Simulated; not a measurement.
# ThSO: band edges against volume

Wanted: the band edges of ThSO over a range of volumes.

Calculated with an electronic-structure code; DFT PBEsol, scalar-relativistic, plane waves, PAW.

### 1. The starting structure

The structure is tetragonal, space group P4/nmm (No. 129). The conventional cell has a = 3.963 Å, b = 3.963 Å, c = 6.746 Å, α = 90.00°, β = 90.00°, γ = 90.00°. Th has 4 O at 2.40 Å and 6 S at 2.99 to 3.73 Å nearest. Nearest to S lie 6 Th at 2.99 to 3.73 Å. Nearest to O lie 4 Th at 2.40 Å. Farther neighbours and most contacts between anions are not listed.

Coordinates:

```cif
data_structure
_symmetry_space_group_name_H-M 'P4/nmm:1'
_symmetry_Int_Tables_number 129
_cell_length_a 3.9630
_cell_length_b 3.9630
_cell_length_c 6.7460
_cell_angle_alpha 90.000
_cell_angle_beta 90.000
_cell_angle_gamma 90.000
_cell_volume 105.95
loop_
_atom_site_label
_atom_site_type_symbol
_atom_site_symmetry_multiplicity
_atom_site_Wyckoff_symbol
_atom_site_fract_x
_atom_site_fract_y
_atom_site_fract_z
_atom_site_occupancy
Th1 Th 2 c 0.00000 0.50000 0.20000 1
S1 S 2 c 0.00000 0.50000 0.64700 1
O1 O 2 a 0.00000 0.00000 0.00000 1
```

### 2. The cell as tabulated

The cell keeps its given size, so that the results do not carry the functional's error in volume. The ions relax in it.

Contents of input.yaml:

```yaml
crystal:
  lattice:
    - [3.963, 0.0, 0.0]
    - [0.0, 3.963, 0.0]
    - [0.0, 0.0, 6.746]
  atoms:
    - { symbol: Th, position: [0.0, 0.5, 0.2] }
    - { symbol: Th, position: [0.5, 0.0, 0.8] }
    - { symbol: S, position: [0.0, 0.5, 0.647] }
    - { symbol: S, position: [0.5, 0.0, 0.353] }
    - { symbol: O, position: [0.0, 0.0, 0.0] }
    - { symbol: O, position: [0.5, 0.5, 0.0] }
kpoints:
  mp_grid: { grid: [8, 8, 4] }
hamiltonian:
  xc: pbesol
scf:
  occupations: { method: gaussian, width: 0.02 }
output:
  forces: true
  stress: true
  eigenvalues: true
  populations: true
  write_density: true
  write_potential: true
  elf: true
  volumetric_format: npy
relax:
  adjacent_minimum: "off"
  f_tol: 0.001
  max_steps: 60
```

Started as:

```sh
dft run input.yaml --threads 4 --pin off --max-ram 9216MiB --backend cpu --events-out ev --progress --plain --runs-dir out
```

Numbers of over 12 decimals in the logs are rounded to 6 here.

The program printed:

```text
Warning: output.stress: scf.convergence.dr2_threshold = 1e-9 eV (the default of a walk held to its f_tol) is looser than the 6e-10 eV advised for a printed stress (1e-10 eV for each atom of the cell: 6). What an SCF threshold leaves in a stress goes as its square root, and in the free energy as the threshold itself, and one threshold admits the most on a small cell: [figures from the program's tests cut] Every solve  [...]
Th: projections on atomic orbitals take those of the free atom [Xe 4f14 5d10] 5f0 6s2 6p6 6d2 7s2, of charge +0.00 (hamiltonian.pseudopotentials.projection_atoms); the dataset's partial waves leave at most 9.8e-5 of an orbital's norm unspanned inside its sphere
Engine: dft, aarch64-unknown-linux-gnu
Pseudopotentials: kind: paw
Pseudopotential: Th, paw, valence charge 12, recommended cutoff 420 eV (normal), Th.paw
Pseudopotential: S, paw, valence charge 6, recommended cutoff 420 eV (normal), S.paw
Pseudopotential: O, paw, valence charge 6, recommended cutoff 420 eV (normal), O.paw
Functional definition: PBEsol
  exchange = pbesol_x
  correlation = pbesol_c
Crystal: 6 atoms, lattice volume = 105.948 Å³
Basis set: ecut = 420 eV, 2079 PW (Γ), exchange–correlation on 54×54×96 points (8 copies of the dense FFT grid, shifted against one another)
Bands: 30, of which v1, the nominal top of the filled ones, is band 24 counted from 1 (23 counted from 0)
Symmetry: 16 space group operations
Space group: P4/nmm (ITA 129), of the structure as read, at distance tolerance 4.7e-5 Å
k-points: 45 of 256
Non-local potential: Th, projectors of the file, l = 0: 3, l = 1: 2, l = 2: 2, l = 3: 3
Non-local potential: S, projectors of the file, l = 0: 2, l = 1: 2, l = 2: 2
Non-local potential: O, projectors of the file, l = 0: 2, l = 1: 2, l = 2: 1
PAW form: soft (Blöchl's): semilocal exchange-correlation on the pseudo side does not see the compensation charge
PAW frozen core: Th, regenerated for the run's functional, and the local potential with it (the file was generated under x = pbe(κ = 0.804, μ = 0.219515), c = pbe(β = 0.066725))
PAW frozen core: S, regenerated for the run's functional, and the local potential with it (the file was generated under x = pbe(κ = 0.804, μ = 0.219515), c = pbe(β = 0.066725))
PAW frozen core: O, regenerated for the run's functional, and the local potential with it (the file was generated under x = pbe(κ = 0.804, μ = 0.219515), c = pbe(β = 0.066725))
PAW one-centre angular grid: Th, 590 points (default); XC on 64 Gauss nodes
PAW one-centre angular grid: S, 110 points (default); XC on 64 Gauss nodes
PAW one-centre angular grid: O, 110 points (default); XC on 64 Gauss nodes
Initial density: superposition of atomic densities (neutral atoms: chi_scale 0, normalization atom), corrected by the library's trained network
Initial wavefunctions: pseudopotential atomic-orbital guess
Functional: x = pbesol(κ = 0.804, μ = 0.123457), c = pbesol(β = 0.046)
SCF iter   1: F=—  HF=-29017.265290 eV  |F-HF|=—  |Δ(HF+E_count)|=         —  Δρ=1.17e-2  dr2=1.31e-1  ethr=1.77e-3  ⟨swp⟩=6.2  Hψ=6323  notcnv=0
preconditioner: auto → Resta (q_TF=auto, 2.391 Å⁻¹)  ε∞=5.2  [insulator: Δε(μ)=0.737 eV  Ē_g=11.741 eV  σ=0.020 eV  W_gap=1.00  n_scr=20 (ndim 8)  ℏωp=23.9 eV  f_vac=0.000  D(μ)=0.00/eV (n_scr^D=0)  ε∞_Penn≈5.2]
SCF iter   2: F=—  HF=-29017.242844 eV  |F-HF|=—  |Δ(HF+E_count)|=   2.24e-2  Δρ=4.21e-3  dr2=1.54e-2  ethr=2.74e-4  ⟨swp⟩=3.1  Hψ=3121  notcnv=0  defer=62
SCF iter   3: F=—  HF=-29017.241628 eV  |F-HF|=—  |Δ(HF+E_count)|=   1.22e-3  Δρ=1.89e-3  dr2=2.24e-3  ethr=3.21e-5  ⟨swp⟩=2.3  Hψ=2085  notcnv=0  defer=62
SCF iter   4: F=—  HF=-29017.242227 eV  |F-HF|=—  |Δ(HF+E_count)|=   5.99e-4  Δρ=6.61e-4  dr2=3.16e-4  ethr=4.67e-6  ⟨swp⟩=3.1  Hψ=2534  notcnv=0  defer=62
SCF iter   5: F=—  HF=-29017.242331 eV  |F-HF|=—  |Δ(HF+E_count)|=   1.03e-4  Δρ=1.04e-4  dr2=9.74e-6  ethr=6.59e-7  ⟨swp⟩=2.0  Hψ=1918  notcnv=0  defer=62
SCF iter   6: F=—  HF=-29017.242336 eV  |F-HF|=—  |Δ(HF+E_count)|=   5.52e-6  Δρ=1.25e-5  dr2=1.95e-7  ethr=2.03e-8  ⟨swp⟩=2.6  Hψ=2388  notcnv=0  defer=62
SCF iter   7: F=-29017.242336 eV  HF=-29017.242336 eV  |F-HF|=1.86e-9  |Δ(HF+E_count)|=   9.16e-8  Δρ=2.40e-6  dr2=7.67e-9  ethr=2.08e-10  ⟨swp⟩=15.6  Hψ=10543  notcnv=0
SCF 1 converged in 7 iterations: F = -29017.242336 eV  dr2 = 7.67e-9
  greatest PAW one-centre occupation: 0.980 electrons in one spin orbital (limit 2), on the Th atom at site 1 (counted from 0), in its partial waves of l = 0
relax step   1: F+E_penalty+E_count = -29017.24233613 eV  Δ(F+E_penalty+E_count) = +0.000e0 eV  max|allowed force component| = 4.706e-1 eV/Å  Δτ_max = 0.0000 Å  (7 SCF iters, dr2 threshold 1.00e-7 eV, accepted)
Initial density: handed on by an earlier stage of this run
Initial wavefunctions: those handed on with the density
iter 1 solved again at ethr=9.96e-5 eV; its pass at ethr=3.10e-3 eV (dr2=4.78e-2 eV) is discarded
SCF iter   1: F=—  HF=-29017.140002 eV  |F-HF|=—  |Δ(HF+E_count)|=         —  Δρ=6.73e-3  dr2=4.85e-2  ethr=9.96e-5  ⟨swp⟩=2.4  Hψ=5757  notcnv=0  defer=65
preconditioner: auto → Resta (q_TF=auto, 2.391 Å⁻¹)  ε∞=5.1  [insulator: Δε(μ)=0.842 eV  Ē_g=11.880 eV  σ=0.020 eV  W_gap=1.00  n_scr=20 (ndim 8)  ℏωp=23.9 eV  f_vac=0.000  D(μ)=0.00/eV (n_scr^D=0)  ε∞_Penn≈5.1]
SCF iter   2: F=—  HF=-29017.131119 eV  |F-HF|=—  |Δ(HF+E_count)|=   8.88e-3  Δρ=3.80e-3  dr2=1.52e-2  ethr=9.96e-5  ⟨swp⟩=2.2  Hψ=1555  notcnv=0  defer=65
SCF iter   3: F=—  HF=-29017.127932 eV  |F-HF|=—  |Δ(HF+E_count)|=   3.19e-3  Δρ=1.12e-3  dr2=1.17e-3  ethr=3.17e-5  ⟨swp⟩=3.5  Hψ=2304  notcnv=0  defer=65
SCF iter   4: F=—  HF=-29017.127710 eV  |F-HF|=—  |Δ(HF+E_count)|=   2.22e-4  Δρ=3.41e-4  dr2=9.66e-5  ethr=2.44e-6  ⟨swp⟩=2.0  Hψ=2301  notcnv=0  defer=66
SCF iter   5: F=-29017.127706 eV  HF=-29017.127706 eV  |F-HF|=7.86e-7  |Δ(HF+E_count)|=   3.29e-6  Δρ=9.74e-5  dr2=1.00e-5  ethr=2.88e-8  ⟨swp⟩=18.8  Hψ=14704  notcnv=0
SCF 2 converged in 5 iterations: F = -29017.127706 eV  dr2 = 1.00e-5
relax step   2: F+E_penalty+E_count = -29017.12770562 eV  Δ(F+E_penalty+E_count) = +1.146e-1 eV  max|allowed force component| = 1.043e0 eV/Å  Δτ_max = 0.1677 Å  (5 SCF iters, dr2 threshold 1.38e-5 eV, rejected (line search))
SCF iter   1: F=—  HF=-29017.275469 eV  |F-HF|=—  |Δ(HF+E_count)|=         —  Δρ=4.72e-3  dr2=2.04e-2  ethr=4.42e-4  ⟨swp⟩=5.7  Hψ=4106  notcnv=0  defer=63
preconditioner: auto → Resta (q_TF=auto, 2.391 Å⁻¹)  ε∞=5.1  [insulator: Δε(μ)=0.994 eV  Ē_g=11.873 eV  σ=0.020 eV  W_gap=1.00  n_scr=20 (ndim 8)  ℏωp=23.9 eV  f_vac=0.000  D(μ)=0.00/eV (n_scr^D=0)  ε∞_Penn≈5.1]
SCF iter   2: F=—  HF=-29017.272055 eV  |F-HF|=—  |Δ(HF+E_count)|=   3.41e-3  Δρ=2.61e-3  dr2=6.38e-3  ethr=4.25e-5  ⟨swp⟩=2.8  Hψ=2317  notcnv=0  defer=64
SCF iter   3: F=—  HF=-29017.271040 eV  |F-HF|=—  |Δ(HF+E_count)|=   1.01e-3  Δρ=1.11e-3  dr2=1.10e-3  ethr=1.33e-5  ⟨swp⟩=2.6  Hψ=2056  notcnv=0  defer=64
SCF iter   4: F=—  HF=-29017.270820 eV  |F-HF|=—  |Δ(HF+E_count)|=   2.19e-4  Δρ=2.45e-4  dr2=4.72e-5  ethr=2.29e-6  ⟨swp⟩=2.0  Hψ=2231  notcnv=0  defer=64
SCF iter   5: F=—  HF=-29017.270777 eV  |F-HF|=—  |Δ(HF+E_count)|=   4.36e-5  Δρ=6.56e-5  dr2=3.20e-6  ethr=9.83e-8  ⟨swp⟩=2.0  Hψ=1773  notcnv=0  defer=64
SCF iter   6: F=—  HF=-29017.270778 eV  |F-HF|=—  |Δ(HF+E_count)|=   1.19e-6  Δρ=1.30e-5  dr2=1.66e-7  ethr=6.67e-9  ⟨swp⟩=2.9  Hψ=2388  notcnv=0  defer=64
SCF iter   7: F=-29017.270778 eV  HF=-29017.270778 eV  |F-HF|=3.49e-10  |Δ(HF+E_count)|=   5.05e-8  Δρ=2.03e-6  dr2=6.53e-9  ethr=2.08e-10  ⟨swp⟩=16.4  Hψ=10532  notcnv=0
SCF 3 converged in 7 iterations: F = -29017.270778 eV  dr2 = 6.53e-9
relax step   3: F+E_penalty+E_count = -29017.27077797 eV  Δ(F+E_penalty+E_count) = -2.844e-2 eV  max|allowed force component| = 1.869e-2 eV/Å  Δτ_max = 0.0583 Å  (7 SCF iters, dr2 threshold 1.00e-7 eV, accepted)
[...]
relax step   4: F+E_penalty+E_count = -29017.27081364 eV  Δ(F+E_penalty+E_count) = -3.566e-5 eV  max|allowed force component| = 2.578e-3 eV/Å  Δτ_max = 0.0017 Å  (4 SCF iters, dr2 threshold 2.18e-8 eV, accepted)
SCF iter   1: F=—  HF=-29017.270854 eV  |F-HF|=—  |Δ(HF+E_count)|=         —  Δρ=1.62e-5  dr2=3.87e-7  ethr=7.80e-10  ⟨swp⟩=3.5  Hψ=3754  notcnv=0
preconditioner: auto → Resta (q_TF=auto, 2.391 Å⁻¹)  ε∞=5.1  [insulator: Δε(μ)=0.983 eV  Ē_g=11.850 eV  σ=0.020 eV  W_gap=1.00  n_scr=20 (ndim 8)  ℏωp=23.9 eV  f_vac=0.000  D(μ)=0.00/eV (n_scr^D=0)  ε∞_Penn≈5.1]
SCF iter   2: F=—  HF=-29017.270814 eV  |F-HF|=—  |Δ(HF+E_count)|=   3.97e-5  Δρ=7.25e-6  dr2=4.76e-8  ethr=7.80e-10  ⟨swp⟩=2.0  Hψ=2204  notcnv=0
SCF iter   3: F=—  HF=-29017.270814 eV  |F-HF|=—  |Δ(HF+E_count)|=   7.14e-9  Δρ=3.88e-6  dr2=1.26e-8  ethr=9.91e-11  ⟨swp⟩=2.0  Hψ=2102  notcnv=0
SCF iter   4: F=-29017.270814 eV  HF=-29017.270814 eV  |F-HF|=5.09e-11  |Δ(HF+E_count)|=   1.49e-9  Δρ=9.32e-7  dr2=8.14e-10  ethr=2.08e-12  ⟨swp⟩=7.9  Hψ=9025  notcnv=0
SCF 5 converged in 4 iterations: F = -29017.270814 eV  dr2 = 8.14e-10
relax step   5: F+E_penalty+E_count = -29017.27081393 eV  Δ(F+E_penalty+E_count) = -2.921e-7 eV  max|allowed force component| = 7.097e-4 eV/Å  Δτ_max = 0.0001 Å  (4 SCF iters, accepted)
SCF converged after 4 iterations
Free energy (F): -29017.270814 eV
Harris-Foulkes:  -29017.270814 eV  (|F-HF|=5.09e-11)
Internal energy: -29017.270814 eV  (E = F + TS)
E sigma→0 (E₀):  -29017.270814 eV
Fermi energy:    12.750924 eV
--- Per-component energies (eV) ---
  E_band       = 50.948591
  E_kinetic    = 1020.672861
  E_local      = -1735.952603  (includes V_loc(G=0)·N_el)
  E_nonlocal   = 471.391359
  E_hartree    = 597.330145
  E_xc         = -1115.362061
  E_vxc        = -724.198371  (∫ρ·V_xc dr)
  E_paw        = -25219.776295  (= ΣΔE_a)
  E_vpaw       = -175.629211  (= ΣTr[D̂ρ^β])
  E_aug_tail   = 0.004861  (compensation charges beyond the density's cutoff)
  E_ewald      = -3036.048212
  E_core_change = 0.469132  (= ΣΔE_core)
  E_smearing   = -0.000000  (= −TS)
  E_closure    = 0.000000  (closes the sum)
  Σ components = -29017.270814   (vs F -29017.270814, Δ=0.00e0)
--- Forces (eV/Å), atoms counted from 1 ---
  atom   1  Th     0.00000000     0.00000000    -0.00070975
  atom   2  Th     0.00000000     0.00000000     0.00070975
  atom   3  S      0.00000000     0.00000000     0.00013492
  atom   4  S      0.00000000     0.00000000    -0.00013492
  atom   5  O      0.00000000     0.00000000     0.00000000
  atom   6  O      0.00000000     0.00000000     0.00000000
  max |Σ_I F_I| component: 1.36e-19 eV/Å
--- Stress (GPa, compression-positive) ---
       -3.003328       0.000000       0.000000
        0.000000      -3.003328       0.000000
        0.000000       0.000000      -2.831703
  P = ⅓ Tr σ = -2.9461 GPa (-29.461 kbar)
--- Band table (eV; the first three rows and the last of 45) ---
  k-point 0: bands = [... 20 lower, 10.3778, 12.2371, 12.2595, 12.2595, 13.2421, 14.6651, 15.2484, 15.4777, ... 2 higher]
  k-point 1: bands = [... 20 lower, 10.6284, 11.7078, 12.0423, 12.0423, 13.4506, 14.4648, 15.2666, 15.5468, ... 2 higher]
  k-point 2: bands = [... 20 lower, 10.9599, 10.9789, 11.7271, 11.7271, 13.9119, 14.0092, 15.2915, 15.5503, ... 2 higher]
  k-point 44: bands = [... 20 lower, 11.1608, 11.1608, 11.2724, 11.2724, 15.3089, 15.3089, 15.4039, 15.4039, ... 2 higher]
--- Relaxed structure (5 steps of the walk, 4 accepted, 0 SCFs on fresh bases) ---
  F+E_penalty+E_count = -29017.27081393 eV   max|allowed force component| = 7.097e-4 eV/Å
  atoms:
    - { symbol: Th, position: [0, 0.5, 0.199094] }
    - { symbol: Th, position: [0.5, 0, 0.800906] }
    - { symbol: S, position: [0, 0.5, 0.638596] }
    - { symbol: S, position: [0.5, 0, 0.361404] }
    - { symbol: O, position: [0, 0, 1.7143230318972298e-19] }
    - { symbol: O, position: [0.5, 0.5, 1.7143230318972298e-19] }
--- Löwdin populations: 6 sites ---
  site symbol       q [e]
     0     Th     11.2180
     1     Th     11.2180
     2      S      6.2658
     3      S      6.2658
     4      O      6.4484
     5      O      6.4484
  spilling = 0.002825 (of n_electrons = 48.000000)
```

The job ended after 15 s (4 threads of Arm Neoverse V1, shared host; peak memory 0.51 GiB).

Relaxation path:

```
step  energy less that of the first step (eV)  largest force component (eV/Å)
   1                                   0.0000                          0.4706
   2                                   0.1146                          1.0433
   3                                  -0.0284                          0.0187
   4                                  -0.0285                          0.0026
   5                                  -0.0285                          0.0007
```

Relaxation step 2 was tried and not accepted.

Forces are held to the 16 operations that the run works with; a distortion that breaks them can't arise in this run.

The atoms that moved most (Å):

```
atom     dx     dy      dz  length
  S4  0.000  0.000   0.057   0.057
  S3  0.000  0.000  -0.057   0.057
 Th2  0.000  0.000   0.006   0.006
 Th1  0.000  0.000  -0.006   0.006
```

Final coordinates:

```cif
data_structure
_symmetry_space_group_name_H-M 'P 1'
_symmetry_Int_Tables_number 1
_cell_length_a 3.9630
_cell_length_b 3.9630
_cell_length_c 6.7460
_cell_angle_alpha 90.000
_cell_angle_beta 90.000
_cell_angle_gamma 90.000
_cell_volume 105.95
loop_
_atom_site_label
_atom_site_type_symbol
_atom_site_fract_x
_atom_site_fract_y
_atom_site_fract_z
_atom_site_occupancy
Th1 Th 0.00000 0.50000 0.19909 1
Th2 Th 0.50000 0.00000 0.80091 1
S3 S 0.00000 0.50000 0.63860 1
S4 S 0.50000 0.00000 0.36140 1
O5 O 0.00000 0.00000 0.00000 1
O6 O 0.50000 0.50000 0.00000 1
```

This step gave:

* free energy: -29017.2708 eV
* pressure: -2.946 GPa
* energy per atom: -4836.2118 eV
* volume per atom: 17.66 Å³/atom
* VBM k: 0, 0, 0
* CBM k: 0, 0, 0
* gap on the ground-state mesh: 0.9826 eV
* direct gap on the ground-state mesh: 0.9826 eV

Electrostatic potential energy in the ac plane at fractional y = 0.000, with atoms of Th and S and O within 0.2 Å of it. With pseudopotentials it is smooth inside the atoms' cores, unlike the true potential.

Ten even steps from '_' (-70 eV) to '@' (17 eV), each cell a mean:
```
--++##@@%%%%######%%%%@@**==
**##%%%%##**======**%%%%%%**
@@@@@@%%++::____..--**%%@@@@
@@@@%%##==________..++%%@@@@
@@@@%%##==________..++##@@@@
@@@@%%##++..______::**%%@@@@
@@@@@@%%**==::::--++##%%@@@@
@@@@@@@@%%##**++**##%%@@@@@@
@@@@@@@@@@%%%%%%%%%%@@@@@@@@
@@@@@@@@@@@@@@@@@@@@@@@@@@@@
@@@@@@@@@@@@@@@@@@@@@@@@@@@@
@@@@@@@@@@%%%%##%%@@@@@@@@@@
@@@@@@@@%%##++++++##@@@@@@@@
@@@@@@@@##++++++++**%%@@@@@@
@@@@@@@@##++++**++++%%@@@@@@
@@@@@@@@%%++++++++**%%@@@@@@
@@@@@@@@@@##**++**%%@@@@@@@@
@@@@@@@@@@@@%%%%%%@@@@@@@@@@
@@@@@@@@@@@@@@@@@@@@@@@@@@@@
@@@@@@@@@@@@@@@@@@@@@@@@@@@@
##%%@@@@@@@@@@@@@@@@@@@@@@%%
==++%%@@@@@@@@@@@@@@@@@@##++
::==##@@@@@@@@%%@@@@@@@@**--
```
Columns run along a (4.0 Å; values clipped at the 3rd and 97th percentile), rows up along c (6.7 Å). Atoms in or near the plane, at fractional coordinates: Th at (0.50, 0.80), S at (0.50, 0.36), O at (0.00, 0.00).

ELF in the ac plane at fractional y = 0.000, with atoms of Th and S and O within 0.2 Å of it. It is the smooth field of the valence electrons, not physical close to the nuclei.

Values, 23 rows by 14 columns, each cell a mean:
```
0.56 0.73 0.78 0.47 0.23 0.39 0.61 0.68 0.57 0.31 0.26 0.59 0.80 0.69
0.79 0.80 0.64 0.33 0.43 0.72 0.83 0.85 0.81 0.64 0.35 0.40 0.73 0.80
0.69 0.58 0.32 0.36 0.70 0.77 0.60 0.51 0.65 0.79 0.62 0.30 0.40 0.62
0.34 0.24 0.18 0.49 0.78 0.59 0.16 0.06 0.24 0.72 0.74 0.36 0.17 0.27
0.09 0.07 0.17 0.57 0.79 0.51 0.07 0.03 0.14 0.68 0.78 0.44 0.10 0.08
0.06 0.06 0.16 0.53 0.79 0.69 0.33 0.19 0.41 0.77 0.76 0.40 0.09 0.05
0.07 0.06 0.10 0.33 0.66 0.78 0.77 0.76 0.78 0.76 0.58 0.24 0.07 0.06
0.07 0.06 0.06 0.13 0.35 0.61 0.75 0.80 0.73 0.53 0.27 0.10 0.05 0.06
0.06 0.05 0.04 0.05 0.11 0.25 0.38 0.43 0.35 0.20 0.09 0.05 0.04 0.06
0.05 0.04 0.05 0.07 0.15 0.27 0.35 0.38 0.34 0.23 0.12 0.06 0.04 0.04
0.03 0.04 0.09 0.23 0.46 0.66 0.75 0.77 0.74 0.61 0.39 0.17 0.06 0.04
0.03 0.06 0.20 0.48 0.72 0.85 0.89 0.90 0.88 0.82 0.67 0.39 0.13 0.05
0.05 0.11 0.37 0.66 0.81 0.83 0.78 0.74 0.80 0.84 0.78 0.59 0.27 0.09
0.07 0.18 0.53 0.76 0.83 0.70 0.35 0.19 0.44 0.78 0.83 0.71 0.41 0.14
0.09 0.23 0.59 0.80 0.84 0.64 0.17 0.03 0.28 0.76 0.85 0.76 0.47 0.17
0.08 0.20 0.55 0.79 0.86 0.77 0.47 0.29 0.56 0.83 0.85 0.74 0.43 0.16
0.07 0.13 0.39 0.68 0.82 0.84 0.77 0.73 0.80 0.85 0.80 0.61 0.28 0.11
0.07 0.09 0.17 0.39 0.64 0.77 0.80 0.80 0.80 0.74 0.58 0.32 0.13 0.08
0.21 0.17 0.12 0.15 0.31 0.52 0.63 0.66 0.61 0.46 0.26 0.13 0.13 0.18
0.61 0.53 0.33 0.15 0.10 0.16 0.25 0.29 0.23 0.14 0.10 0.19 0.40 0.56
0.80 0.77 0.63 0.35 0.12 0.06 0.07 0.07 0.06 0.07 0.17 0.44 0.70 0.78
0.64 0.75 0.78 0.58 0.22 0.05 0.04 0.04 0.04 0.08 0.32 0.67 0.80 0.72
0.34 0.64 0.80 0.61 0.22 0.09 0.13 0.16 0.12 0.11 0.32 0.70 0.79 0.55
```
Columns run along a (4.0 Å), rows up along c (6.7 Å). Atoms in or near the plane, at fractional coordinates: Th at (0.50, 0.80), S at (0.50, 0.36), O at (0.00, 0.00).

Valence density in the ac plane at fractional y = 0.000, with atoms of Th and S and O within 0.2 Å of it. It is the smooth field of the valence electrons, not physical close to the nuclei.

Values in e/Å³, 23 rows by 14 columns, each cell a mean:
```
5.8 4.2 1.6 0.6 0.4 0.4 0.6 0.7 0.6 0.4 0.4 0.8 2.3 4.7
2.7 1.9 0.9 0.5 0.6 1.0 1.3 1.4 1.2 0.9 0.6 0.6 1.2 2.2
0.7 0.6 0.4 0.6 1.0 1.5 1.5 1.4 1.5 1.4 0.9 0.5 0.5 0.6
0.2 0.2 0.3 0.6 1.3 1.4 1.0 0.8 1.1 1.5 1.1 0.5 0.3 0.2
0.1 0.1 0.2 0.6 1.3 1.4 0.8 0.6 0.9 1.5 1.1 0.5 0.2 0.1
0.1 0.1 0.2 0.5 1.2 1.5 1.2 1.0 1.3 1.5 1.0 0.4 0.1 0.1
0.1 0.1 0.1 0.3 0.7 1.3 1.5 1.5 1.5 1.1 0.6 0.2 0.1 0.1
0.1 0.1 0.1 0.2 0.3 0.7 0.9 1.1 0.9 0.5 0.3 0.1 0.1 0.1
0.1 0.1 0.1 0.1 0.2 0.3 0.4 0.4 0.4 0.2 0.1 0.1 0.1 0.1
0.0 0.0 0.1 0.1 0.1 0.2 0.3 0.3 0.3 0.2 0.1 0.1 0.1 0.0
0.0 0.0 0.1 0.1 0.2 0.3 0.4 0.5 0.4 0.3 0.2 0.1 0.1 0.0
0.0 0.1 0.1 0.2 0.3 0.6 0.8 0.9 0.7 0.5 0.3 0.1 0.1 0.0
0.0 0.1 0.1 0.3 0.5 0.9 1.1 1.1 1.1 0.8 0.4 0.2 0.1 0.1
0.1 0.1 0.2 0.4 0.7 1.1 0.8 0.6 0.9 1.0 0.6 0.3 0.1 0.1
0.1 0.1 0.2 0.4 0.8 1.1 0.6 0.2 0.7 1.1 0.7 0.3 0.1 0.1
0.1 0.1 0.2 0.4 0.7 1.1 1.0 0.8 1.0 1.0 0.6 0.3 0.1 0.1
0.1 0.1 0.2 0.3 0.5 0.8 1.0 1.0 1.0 0.7 0.4 0.2 0.1 0.1
0.1 0.1 0.1 0.2 0.3 0.4 0.6 0.6 0.5 0.4 0.3 0.2 0.1 0.1
0.2 0.2 0.1 0.1 0.2 0.2 0.3 0.3 0.3 0.2 0.2 0.1 0.1 0.2
0.5 0.4 0.2 0.1 0.1 0.1 0.1 0.1 0.1 0.1 0.1 0.2 0.3 0.4
1.6 1.2 0.5 0.2 0.1 0.1 0.1 0.1 0.1 0.1 0.1 0.3 0.7 1.3
5.1 3.5 1.3 0.4 0.2 0.1 0.1 0.1 0.1 0.1 0.2 0.6 1.9 4.0
7.1 5.2 1.9 0.6 0.2 0.2 0.2 0.2 0.2 0.2 0.3 0.8 2.9 5.9
```
Columns run along a (4.0 Å), rows up along c (6.7 Å). Atoms in or near the plane, at fractional coordinates: Th at (0.50, 0.80), S at (0.50, 0.36), O at (0.00, 0.00).

(Part 1 of 4 ends here.)

[Launcher and loader lines and one remark on files are left out of these logs.]

[Logs are printed without paths, hosts, clocks, repeated set-up lines and the standing remarks that a program may print on its own settings, such as how far it seeks lower states.]

[Hosts, paths, dates, database ids (printed as entryN), source tags and the programs' standing remarks are cut or masked in the printed files.]
